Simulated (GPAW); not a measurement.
# CrB2: which magnetic order is lowest

Does CrB2 prefer parallel or opposed moments, or none?

Main program and level: GPAW 26.7.0; PBE; plane waves with GPAW's PAW setups, scalar-relativistic.

### Step 1. Starting point

Symmetry: P6/mmm, No. 191, hexagonal system. Conventional cell: a = 2.970 Å, b = 2.970 Å, c = 3.070 Å, α = 90.00°, β = 90.00°, γ = 120.00°. Nearest to Cr lie 12 B at 2.30 Å. Nearest to B lie 3 B at 1.71 Å and 6 Cr at 2.30 Å. Farther neighbours are not listed.

As a file:

```cif
data_structure
_symmetry_space_group_name_H-M 'P 1'
_symmetry_Int_Tables_number 1
_cell_length_a 2.9700
_cell_length_b 2.9700
_cell_length_c 3.0700
_cell_angle_alpha 90.000
_cell_angle_beta 90.000
_cell_angle_gamma 120.000
_cell_volume 23.45
loop_
_atom_site_label
_atom_site_type_symbol
_atom_site_fract_x
_atom_site_fract_y
_atom_site_fract_z
_atom_site_occupancy
Cr1 Cr 0.00000 0.00000 0.00000 1
B2 B 0.33333 0.66667 0.50000 1
B3 B 0.66667 0.33333 0.50000 1
```

### Step 2. Run 1 (ferro +)

Parallel moments need no larger cell; this start tests for a ferromagnetic state only.

order1.py reads:

```python
import json
import numpy as np
from ase import Atoms
from ase.parallel import paropen, parprint
from gpaw import GPAW

atoms = Atoms(['Cr', 'B', 'B'],
    cell=[[2.97, 0.0, 0.0],
         [-1.485, 2.57209545, 0.0],
         [0.0, 0.0, 3.07]],
    scaled_positions=[[0.0, 0.0, 0.0],
         [0.33333333, 0.66666667, 0.5],
         [0.66666667, 0.33333333, 0.5]],
    pbc=True,
    magmoms=[2.5, 0.0, 0.0])
atoms.calc = GPAW(mode={'name': 'pw', 'ecut': 700},
    xc='PBE',
    kpts={'size': (14, 14, 12), 'gamma': True},
    occupations={'name': 'fermi-dirac', 'width': 0.05},
    convergence={'density': 1e-05, 'energy': 1e-05},
    maxiter=200,
    txt='order1.txt')
e = atoms.get_potential_energy(force_consistent=True)
res = {'free_energy': e, 'energy_sigma0': atoms.get_potential_energy(), 'fermi_energy': atoms.calc.get_fermi_level()}
res['moments'] = atoms.get_magnetic_moments().tolist()
res['total'] = atoms.get_magnetic_moment()
parprint('site moments (muB):', np.round(res['moments'], 3))
parprint(f"total moment: {res['total']:.3f} muB")
parprint(f'free energy: {e:.6f} eV')
atoms.calc.write('order1.gpw')
with paropen('results.json', 'w') as f:
    json.dump(res, f)
```

Command:

```console
> OMP_NUM_THREADS=1 mpirun -n 4 gpaw python order1.py > order1.log
```

Numbers of over 12 decimals in the logs are rounded to 6 here.

What it wrote:

```text
site moments (muB): [ 1.324 -0.01  -0.01 ]
total moment: 1.340 muB
free energy: -23.843925 eV

--- order1.txt ---
Input parameters:
  mode=PW(ecut=700),
  convergence={'density': 1e-05, 'energy': 1e-05},
  kpts=MonkhorstPack(size=(14, 14, 12), gamma=True),
  maxiter=200,
  occupations=Occupations(name='fermi-dirac', width=0.05),
  xc=XC(name='PBE')

Diagonalizing LCAO Hamiltonian
Converting LCAO to pw mode

        B
           B

       Cr

Atoms  # Å, Bohr magnetons
|   | symbol |         x |        y |        z |    initial magnetic moments |
|---|--------|-----------|----------|----------|-----------------------------|
| 0 |     Cr |  0.000000 | 0.000000 | 0.000000 | ( 0.0000,  0.0000,  2.5000) |
| 1 |      B | -0.000000 | 1.714730 | 1.535000 | ( 0.0000,  0.0000,  0.0000) |
| 2 |      B |  1.485000 | 0.857365 | 1.535000 | ( 0.0000,  0.0000,  0.0000) |

Unit cell  # Å
| periodic |         x |        y |        z |  lengths |     angles |
|----------|-----------|----------|----------|----------|------------|
|      yes |  2.970000 | 0.000000 | 0.000000 | 2.970000 |  90.000000 |
|      yes | -1.485000 | 2.572095 | 0.000000 | 2.970000 |  90.000000 |
|      yes |  0.000000 | 0.000000 | 3.070000 | 3.070000 | 120.000000 |

Number of symmetries: 24

BZ-sampling:
  Number of BZ points: 2352
  Number of IBZ points: 168

  Monkhorst-Pack size: [14, 14, 12]
  Monkhorst-Pack shift: [0.035714, 0.035714, 0.041667]

K-points  # in reciprocal-cell coordinates
|     |                                coordinates |     weight |
|-----|--------------------------------------------|------------|
|   0 | (  0.00000000,   0.00000000,  -0.00000000) | 0.00042517 |
|   1 | (  0.00000000,   0.00000000,   0.08333333) | 0.00085034 |
|   2 | (  0.00000000,   0.00000000,   0.16666667) | 0.00085034 |
|   3 | (  0.00000000,   0.00000000,   0.25000000) | 0.00085034 |
|   4 | (  0.00000000,   0.00000000,   0.33333333) | 0.00085034 |
|   5 | (  0.00000000,   0.00000000,   0.41666667) | 0.00085034 |
|   6 | (  0.00000000,   0.00000000,   0.50000000) | 0.00042517 |
|   7 | (  0.07142857,   0.00000000,  -0.00000000) | 0.00255102 |
|   8 | (  0.07142857,   0.00000000,   0.08333333) | 0.00510204 |
|   9 | (  0.07142857,   0.00000000,   0.16666667) | 0.00510204 |
| ... |                                            |            |
| 167 | (  0.50000000,   0.50000000,   0.50000000) | 0.00127551 |

Plane wave coefficients: 1006
Cutoff: 700.0 eV

Spin-components: 2 (collinear spins)
Bands:           13
Projectors:      16
Spin-degeneracy: 1
Datatype:        complex128

Parallelization:
  kpt:    4
  domain: 1
  band:   1

Density:
  Valence electrons: 12.0
  Components: 2
  Grid points: [20 20 20]
  Charge: 0.0  # |e|

Potential:
  Grid points: [20 20 20]

species:
  Cr:
    name:    Chromium
    Z:       24.0
    valence: 6
    core:    18
    charge:  0.0  # [|e|]
    compensation charges:
      type: gauss
      rc: 0.35  # [Å]
      lmax: 2
    cutoffs:
      filter: 2.14  # [Å]
      core: 3.04  # [Å]
    projectors
    | kind |    occ | energy [eV] | rcut [Å] |
    |------|--------|-------------|----------|
    |   4s |  1.000 |      -4.007 |    1.164 |
    |   4p |  0.000 |      -0.989 |    1.217 |
    |   3d |  5.000 |      -2.913 |    1.111 |
    |    s |        |      23.205 |    1.164 |
    |    p |        |      26.223 |    1.217 |
    |    d |        |      24.299 |    1.111 |

    Using partial waves for Cr as LCAO basis

  B:
    name:    Boron
    Z:       5.0
    valence: 3
    core:    2
    charge:  0.0  # [|e|]
    compensation charges:
      type: gauss
      rc: 0.20  # [Å]
      lmax: 2
    cutoffs:
      filter: 1.14  # [Å]
      core: 1.38  # [Å]
    projectors
    | kind |    occ | energy [eV] | rcut [Å] |
    |------|--------|-------------|----------|
    |   2s |  2.000 |      -9.443 |    0.635 |
    |   2p |  1.000 |      -3.606 |    0.635 |
    |    s |        |      17.768 |    0.635 |
    |    p |        |      23.605 |    0.635 |
    |    d |        |       0.000 |    0.635 |

    Using partial waves for B as LCAO basis

Reference energy: -29921.356584  # eV

eigensolver:
  PPCG
  Converge bands: occupied
  niter=2

density mixing:
  MSR1-Mixer
  Pratt-step length: 0.05
  Maximum mixing coefficient: 0.75
  Old densities: 10
  SVD Regularization: 0.005
  Good broyden scale: 1.0
  Trust region scale: 1.0
  Backstep threshold: 4.0
  History deletion threshold: 6.0
  Fourier metric: weight=20.0, sigma=0.015

occupation numbers:
  Fermi-Dirac:
    width: 0.0500  # eV

poisson solver:
  ecut: 5600.0  # eV

xc functional:
  name: PBE with 2 nearest neighbor stencil

convergence criteria:
- Maximum integral of absolute [dens]ity change: 1e-05 electrons / valence electron
- Maximum [total energy] change in last 3 cyles: 1e-05 eV / valence electron
- Maximum integral of absolute [eigenst]ate change: 4e-08 eV^2 / valence electron
maximum number of iterations: 200

SCF iterations
|iter     |      energy | eigst |  dens |  magmom |
|---------|-------------|-------|-------|---------|
|iter:   1|  -24.363314 | +0.32 |       |  +2.4922|
|iter:   2|  -24.098133 | -1.53 | -0.67 |  +2.4432|
|iter:   3|  -23.769095 | -1.44 | -0.74 |  +2.1837|
|iter:   4|  -23.781963 | -2.36 | -1.03 |  +2.0209|
|iter:   5|  -23.823147 | -2.35 | -1.20 |  +1.6988|
|iter:   6|  -23.830427 | -3.17 | -1.68 |  +1.5922|
|iter:   7|  -23.833772 | -3.40 | -1.96 |  +1.4668|
|iter:   8|  -23.834286 | -4.00 | -2.39 |  +1.3858|
|iter:   9|  -23.834874 | -4.16 | -2.33 |  +1.3496|
|iter:  10|  -23.834989 | -4.76 | -2.77 |  +1.3358|
|iter:  11|  -23.835021 | -5.41 | -3.19 |  +1.3397|
|iter:  12|  -23.835023c| -6.63 | -3.79 |  +1.3401|
|iter:  13|  -23.835024c| -7.51c| -4.31 |  +1.3400|
|iter:  14|  -23.835024c| -7.80c| -4.88 |  +1.3401|
|iter:  15|  -23.835024c| -8.31c| -5.32c|  +1.3401|

Converged in 15 steps
Energy contributions relative to reference atoms: (reference = -29921.356584)

Energy contributions:
  Kinetic:          -1.921256
  Coulomb:          -0.807862
  Zero:              0.248356
  External:          0.000000
  Xc:              -21.345361
  Entropy:          -0.017802
  Spinorbit:         0.000000
  ----------------------------
  Free energy:     -23.843925
  Extrapolated:    -23.835024

dipole moment: (-3.629884, -6.287144, -7.504205)  # |e|*Ang

Total magnetic moment: (0.000000, 0.000000, 1.340056)

Local magnetic moments
|        x |        y |         z |
|----------|----------|-----------|
| 0.000000 | 0.000000 |  1.324302 |  # Cr   0
| 0.000000 | 0.000000 | -0.009673 |  # B    1
| 0.000000 | 0.000000 | -0.009673 |  # B    2

Fermi level: 11.931
Eigenvalues  # (at kpt = [0.000, 0.000, -0.000])
| band index |      eig [eV] | occ [0-1] |      eig [eV] | occ [0-1] |
|------------|---------------|-----------|---------------|-----------|
|          0 |        -2.719 |     1.000 |        -2.669 |     1.000 |
|          1 |         8.153 |     1.000 |         8.646 |     1.000 |
|          2 |         8.153 |     1.000 |         8.646 |     1.000 |
|          3 |         8.258 |     1.000 |         9.250 |     1.000 |
|          4 |         9.255 |     1.000 |         9.589 |     1.000 |
|          5 |        11.476 |     1.000 |        12.432 |     0.000 |
|          6 |        11.476 |     1.000 |        12.432 |     0.000 |
|          7 |        14.005 |     0.000 |        14.757 |     0.000 |
|          8 |        14.006 |     0.000 |        14.758 |     0.000 |
|          9 |        17.273 |     0.000 |        17.344 |     0.000 |
|         10 |        17.273 |     0.000 |        17.344 |     0.000 |
|         11 |        19.355 |     0.000 |        19.263 |     0.000 |
|         12 |        19.913 |     0.000 |        20.682 |     0.000 |

No gap
No difference between direct/indirect transitions
```

It took 21 s on 4 MPI ranks of Arm Neoverse V2, shared host; peak memory 0.75 GiB; 84 s of CPU time.

Spin moment in the augmentation sphere by atom:

```tsv
atom	spin moment in the augmentation sphere (μB)
Cr1	1.32
B2	-0.01
B3	-0.01
```

Numbers from this step:

```
magnetization : 1.340 μB
final state   : ferromagnetic
```

After 15 cycles the largest moment stands at 1.32 μB.

### Step 3. Run 2 (antiferro q=(0,1/2,0) +-)

Another pattern of signs weighs the neighbour shells otherwise.

The cell is doubled to 6 atoms to hold this order. Its mesh is chosen so that both cells sample the same points.

order2.py reads:

```python
import json
import numpy as np
from ase import Atoms
from ase.parallel import paropen, parprint
from gpaw import GPAW

atoms = Atoms(['Cr', 'Cr', 'B', 'B', 'B', 'B'],
    cell=[[2.97, 0.0, 0.0],
         [-2.97, 5.1441909, 0.0],
         [0.0, 0.0, 3.07]],
    scaled_positions=[[0.0, 0.0, 0.0],
         [0.0, 0.5, 0.0],
         [0.33333333, 0.33333333, 0.5],
         [0.33333333, 0.83333333, 0.5],
         [0.66666667, 0.16666667, 0.5],
         [0.66666667, 0.66666667, 0.5]],
    pbc=True,
    magmoms=[2.5, -2.5, 0.0, 0.0, 0.0, 0.0])
atoms.calc = GPAW(mode={'name': 'pw', 'ecut': 700},
    xc='PBE',
    kpts={'size': (14, 7, 12), 'gamma': True},
    occupations={'name': 'fermi-dirac', 'width': 0.05},
    convergence={'density': 1e-05, 'energy': 1e-05},
    maxiter=200,
    txt='order2.txt')
e = atoms.get_potential_energy(force_consistent=True)
res = {'free_energy': e, 'energy_sigma0': atoms.get_potential_energy(), 'fermi_energy': atoms.calc.get_fermi_level()}
res['moments'] = atoms.get_magnetic_moments().tolist()
res['total'] = atoms.get_magnetic_moment()
parprint('site moments (muB):', np.round(res['moments'], 3))
parprint(f"total moment: {res['total']:.3f} muB")
parprint(f'free energy: {e:.6f} eV')
atoms.calc.write('order2.gpw')
with paropen('results.json', 'w') as f:
    json.dump(res, f)
```

Command:

```console
> OMP_NUM_THREADS=1 mpirun -n 4 gpaw python order2.py > order2.log
```

What it wrote:

```text
site moments (muB): [ 1.37  -1.37   0.004 -0.004 -0.004  0.004]
total moment: -0.000 muB
free energy: -47.774785 eV

--- order2.txt ---
Input parameters:
  mode=PW(ecut=700),
  convergence={'density': 1e-05, 'energy': 1e-05},
  kpts=MonkhorstPack(size=(14, 7, 12), gamma=True),
  maxiter=200,
  occupations=Occupations(name='fermi-dirac', width=0.05),
  xc=XC(name='PBE')

Diagonalizing LCAO Hamiltonian
Converting LCAO to pw mode

          B  B
            B
               B
         Cr
           Cr

Atoms  # Å, Bohr magnetons
|   | symbol |         x |        y |        z |    initial magnetic moments |
|---|--------|-----------|----------|----------|-----------------------------|
| 0 |     Cr |  0.000000 | 0.000000 | 0.000000 | ( 0.0000,  0.0000,  2.5000) |
| 1 |     Cr | -1.485000 | 2.572095 | 0.000000 | ( 0.0000,  0.0000, -2.5000) |
| 2 |      B |  0.000000 | 1.714730 | 1.535000 | ( 0.0000,  0.0000,  0.0000) |
| 3 |      B | -1.485000 | 4.286826 | 1.535000 | ( 0.0000,  0.0000,  0.0000) |
| 4 |      B |  1.485000 | 0.857365 | 1.535000 | ( 0.0000,  0.0000,  0.0000) |
| 5 |      B | -0.000000 | 3.429461 | 1.535000 | ( 0.0000,  0.0000,  0.0000) |

Unit cell  # Å
| periodic |         x |        y |        z |  lengths |     angles |
|----------|-----------|----------|----------|----------|------------|
|      yes |  2.970000 | 0.000000 | 0.000000 | 2.970000 |  90.000000 |
|      yes | -2.970000 | 5.144191 | 0.000000 | 5.940000 |  90.000000 |
|      yes |  0.000000 | 0.000000 | 3.070000 | 3.070000 | 120.000000 |

Number of symmetries: 4

BZ-sampling:
  Number of BZ points: 1176
  Number of IBZ points: 350

  Monkhorst-Pack size: [14, 7, 12]
  Monkhorst-Pack shift: [0.035714, 0.0, 0.041667]

Plane wave coefficients: 1996
Cutoff: 700.0 eV

Spin-components: 2 (collinear spins)
Bands:           19
Projectors:      32
Spin-degeneracy: 1
Datatype:        complex128

Parallelization:
  kpt:    4
  domain: 1
  band:   1

Density:
  Valence electrons: 24.0
  Components: 2
  Grid points: [20 40 20]
  Charge: 0.0  # |e|

Potential:
  Grid points: [20 40 20]

[... setups left out ...]
Reference energy: -59842.713168  # eV

eigensolver:
  PPCG
  Converge bands: occupied
  niter=2

density mixing:
  MSR1-Mixer
  Pratt-step length: 0.05
  Maximum mixing coefficient: 0.75
  Old densities: 10
  SVD Regularization: 0.005
  Good broyden scale: 1.0
  Trust region scale: 1.0
  Backstep threshold: 4.0
  History deletion threshold: 6.0
  Fourier metric: weight=20.0, sigma=0.015

occupation numbers:
  Fermi-Dirac:
    width: 0.0500  # eV

poisson solver:
  ecut: 5600.0  # eV

xc functional:
  name: PBE with 2 nearest neighbor stencil

convergence criteria:
- Maximum integral of absolute [dens]ity change: 1e-05 electrons / valence electron
- Maximum [total energy] change in last 3 cyles: 1e-05 eV / valence electron
- Maximum integral of absolute [eigenst]ate change: 4e-08 eV^2 / valence electron
maximum number of iterations: 200

SCF iterations
|iter     |      energy | eigst |  dens |  magmom |
|---------|-------------|-------|-------|---------|
|iter:   1|  -48.935026 | +0.43 |       |  +0.0000|
|iter:   2|  -48.412744 | -1.32 | -0.74 |  +0.0000|
|iter:   3|  -47.681804 | -0.63 | -0.81 |  -0.0000|
|iter:   4|  -47.682065 | -1.66 | -1.14 |  +0.0000|
|iter:   5|  -47.740431 | -2.18 | -1.31 |  -0.0000|
|iter:   6|  -47.754722 | -2.86 | -1.76 |  +0.0000|
|iter:   7|  -47.760798 | -3.15 | -2.06 |  -0.0000|
|iter:   8|  -47.761571 | -3.77 | -2.48 |  +0.0000|
|iter:   9|  -47.761724 | -4.19 | -2.59 |  -0.0000|
|iter:  10|  -47.761763c| -4.99 | -3.19 |  +0.0000|
|iter:  11|  -47.761766c| -5.57 | -3.64 |  -0.0000|
|iter:  12|  -47.761766c| -6.36 | -3.69 |  +0.0000|
|iter:  13|  -47.761762c| -6.76 | -4.00 |  -0.0000|
|iter:  14|  -47.761761c| -7.52c| -4.66 |  -0.0000|
|iter:  15|  -47.761761c| -7.78c| -4.96 |  -0.0000|
|iter:  16|  -47.761761c| -8.14c| -5.21c|  -0.0000|

Converged in 16 steps
Energy contributions relative to reference atoms: (reference = -59842.713168)

Energy contributions:
  Kinetic:          -3.678384
  Coulomb:          -1.746901
  Zero:              0.495872
  External:          0.000000
  Xc:              -42.819324
  Entropy:          -0.026049
  Spinorbit:         0.000000
  ----------------------------
  Free energy:     -47.774785
  Extrapolated:    -47.761761

dipole moment: (-7.260399, -12.575325, -15.009681)  # |e|*Ang

Total magnetic moment: (0.000000, 0.000000, -0.000004)

Local magnetic moments
|        x |        y |         z |
|----------|----------|-----------|
| 0.000000 | 0.000000 |  1.370064 |  # Cr   0
| 0.000000 | 0.000000 | -1.370070 |  # Cr   1
| 0.000000 | 0.000000 |  0.004264 |  # B    2
| 0.000000 | 0.000000 | -0.004263 |  # B    3
| 0.000000 | 0.000000 | -0.004263 |  # B    4
| 0.000000 | 0.000000 |  0.004264 |  # B    5

Fermi level: 12.001
Eigenvalues  # (at kpt = [0.000, 0.000, -0.000])
| band index |      eig [eV] | occ [0-1] |      eig [eV] | occ [0-1] |
|------------|---------------|-----------|---------------|-----------|
|          0 |        -2.683 |     1.000 |        -2.683 |     1.000 |
|        ... |               |           |               |           |
|          4 |         8.118 |     1.000 |         8.118 |     1.000 |
|          5 |         8.195 |     1.000 |         8.195 |     1.000 |
|          6 |         8.359 |     1.000 |         8.359 |     1.000 |
|          7 |         8.473 |     1.000 |         8.473 |     1.000 |
|          8 |         9.259 |     1.000 |         9.259 |     1.000 |
|          9 |         9.316 |     1.000 |         9.316 |     1.000 |
|         10 |        11.308 |     1.000 |        11.308 |     1.000 |
|         11 |        11.933 |     0.794 |        11.933 |     0.794 |
|         12 |        12.278 |     0.004 |        12.278 |     0.004 |
|         13 |        12.379 |     0.001 |        12.379 |     0.001 |
|         14 |        13.094 |     0.000 |        13.094 |     0.000 |
|         15 |        14.426 |     0.000 |        14.426 |     0.000 |
|         16 |        14.532 |     0.000 |        14.532 |     0.000 |
|         17 |        15.453 |     0.000 |        15.453 |     0.000 |
|         18 |        17.883 |     0.000 |        17.883 |     0.000 |

No gap
No difference between direct/indirect transitions
```

The job ended after 2.1 min (4 MPI ranks; peak memory 1.4 GiB; 8.3 min of CPU time).

Spin moment in the augmentation sphere by atom:

```tsv
atom	spin moment in the augmentation sphere (μB)
Cr1	1.37
Cr2	-1.37
B3	0.00
B4	0.00
B5	0.00
B6	0.00
```

Read from the output:

```
magnetization : 0 μB
final state   : antiferromagnetic
```

It lies 43.5 meV a seeded atom under the first start, and its largest moment is 1.37 μB against 1.32 μB.

### Step 4. Start 3: antiferro q=(0,1/2,1/2) +-

Another pattern of signs weighs the neighbour shells otherwise.

This order needs a doubled cell of 6 atoms. Its mesh is not equivalent to the first one.

order3.py is the script of step 3 with these lines changed:

```diff
@@ -9,9 +9,9 @@
          [-2.97, 5.1441909, 0.0],
-         [0.0, 0.0, 3.07]],
+         [-1.485, 2.57209545, 3.07]],
     scaled_positions=[[0.0, 0.0, 0.0],
          [0.0, 0.5, 0.0],
-         [0.33333333, 0.33333333, 0.5],
-         [0.33333333, 0.83333333, 0.5],
-         [0.66666667, 0.16666667, 0.5],
-         [0.66666667, 0.66666667, 0.5]],
+         [0.33333333, 0.08333333, 0.5],
+         [0.33333333, 0.58333333, 0.5],
+         [0.66666667, 0.91666667, 0.5],
+         [0.66666667, 0.41666667, 0.5]],
     pbc=True,
@@ -20,3 +20,3 @@
     xc='PBE',
-    kpts={'size': (14, 7, 12), 'gamma': True},
+    kpts={'size': (14, 14, 14), 'gamma': True},
     occupations={'name': 'fermi-dirac', 'width': 0.05},
@@ -24,3 +24,3 @@
     maxiter=200,
-    txt='order2.txt')
+    txt='order3.txt')
 e = atoms.get_potential_energy(force_consistent=True)
@@ -32,3 +32,3 @@
 parprint(f'free energy: {e:.6f} eV')
-atoms.calc.write('order2.gpw')
+atoms.calc.write('order3.gpw')
 with paropen('results.json', 'w') as f:
```

Command:

```console
> OMP_NUM_THREADS=1 mpirun -n 4 gpaw python order3.py > order3.log
```

What it wrote:

```text
UserWarning: Initial realspace grid (20,40,27) inconsistent with symmetries.
UserWarning: Initial realspace grid (20,40,27) inconsistent with symmetries.
UserWarning: Initial realspace grid (20,40,27) inconsistent with symmetries.
UserWarning: Initial realspace grid (20,40,27) inconsistent with symmetries.
UserWarning: Using symmetrized grid: (20,40,40).

UserWarning: Using symmetrized grid: (20,40,40).

[...]
|          6 |         8.383 |     1.000 |         8.383 |     1.000 |
|          7 |         8.469 |     1.000 |         8.469 |     1.000 |
[...]
|         15 |        14.573 |     0.000 |        14.573 |     0.000 |
|         16 |        14.581 |     0.000 |        14.581 |     0.000 |
|         17 |        14.963 |     0.000 |        14.963 |     0.000 |
|         18 |        15.866 |     0.000 |        15.866 |     0.000 |

No gap
No difference between direct/indirect transitions

[key lines of the parts left out:]
Free energy:     -47.675597
Converged in 16 steps
dipole moment: (-0.000016, -25.139495, -15.003007)  # |e|*Ang
Fermi level: 12.072
```

Elapsed: 7.3 min, on 4 MPI ranks; peak memory 2.2 GiB.

Spin moment in the augmentation sphere by atom:

```tsv
atom	spin moment in the augmentation sphere (μB)
Cr1	1.50
Cr2	-1.50
B3	0.00
B4	0.00
B5	0.00
B6	0.00
```

Read from the output:

```yaml
magnetization: 0 μB
final_state: antiferromagnetic
```

It lies 6.13 meV a seeded atom over the first start, and its largest moment is 1.50 μB against 1.32 μB.

(Continued in part 2 of 2.)

[Logs and program files are shortened in this print: banners, set-up blocks, solver, clock and traceback lines can be left out without a mark of their own.]

[Logs are printed without paths, hosts, clocks, repeated set-up lines and the standing remarks that a program may print on its own settings, such as how far it seeks lower states.]

[Hosts, paths, dates, database ids (printed as entryN), source tags and the programs' standing remarks are cut or masked in the printed files.]

[Where a cell is said to come from a database of computed structures, the database is the Materials Project.]
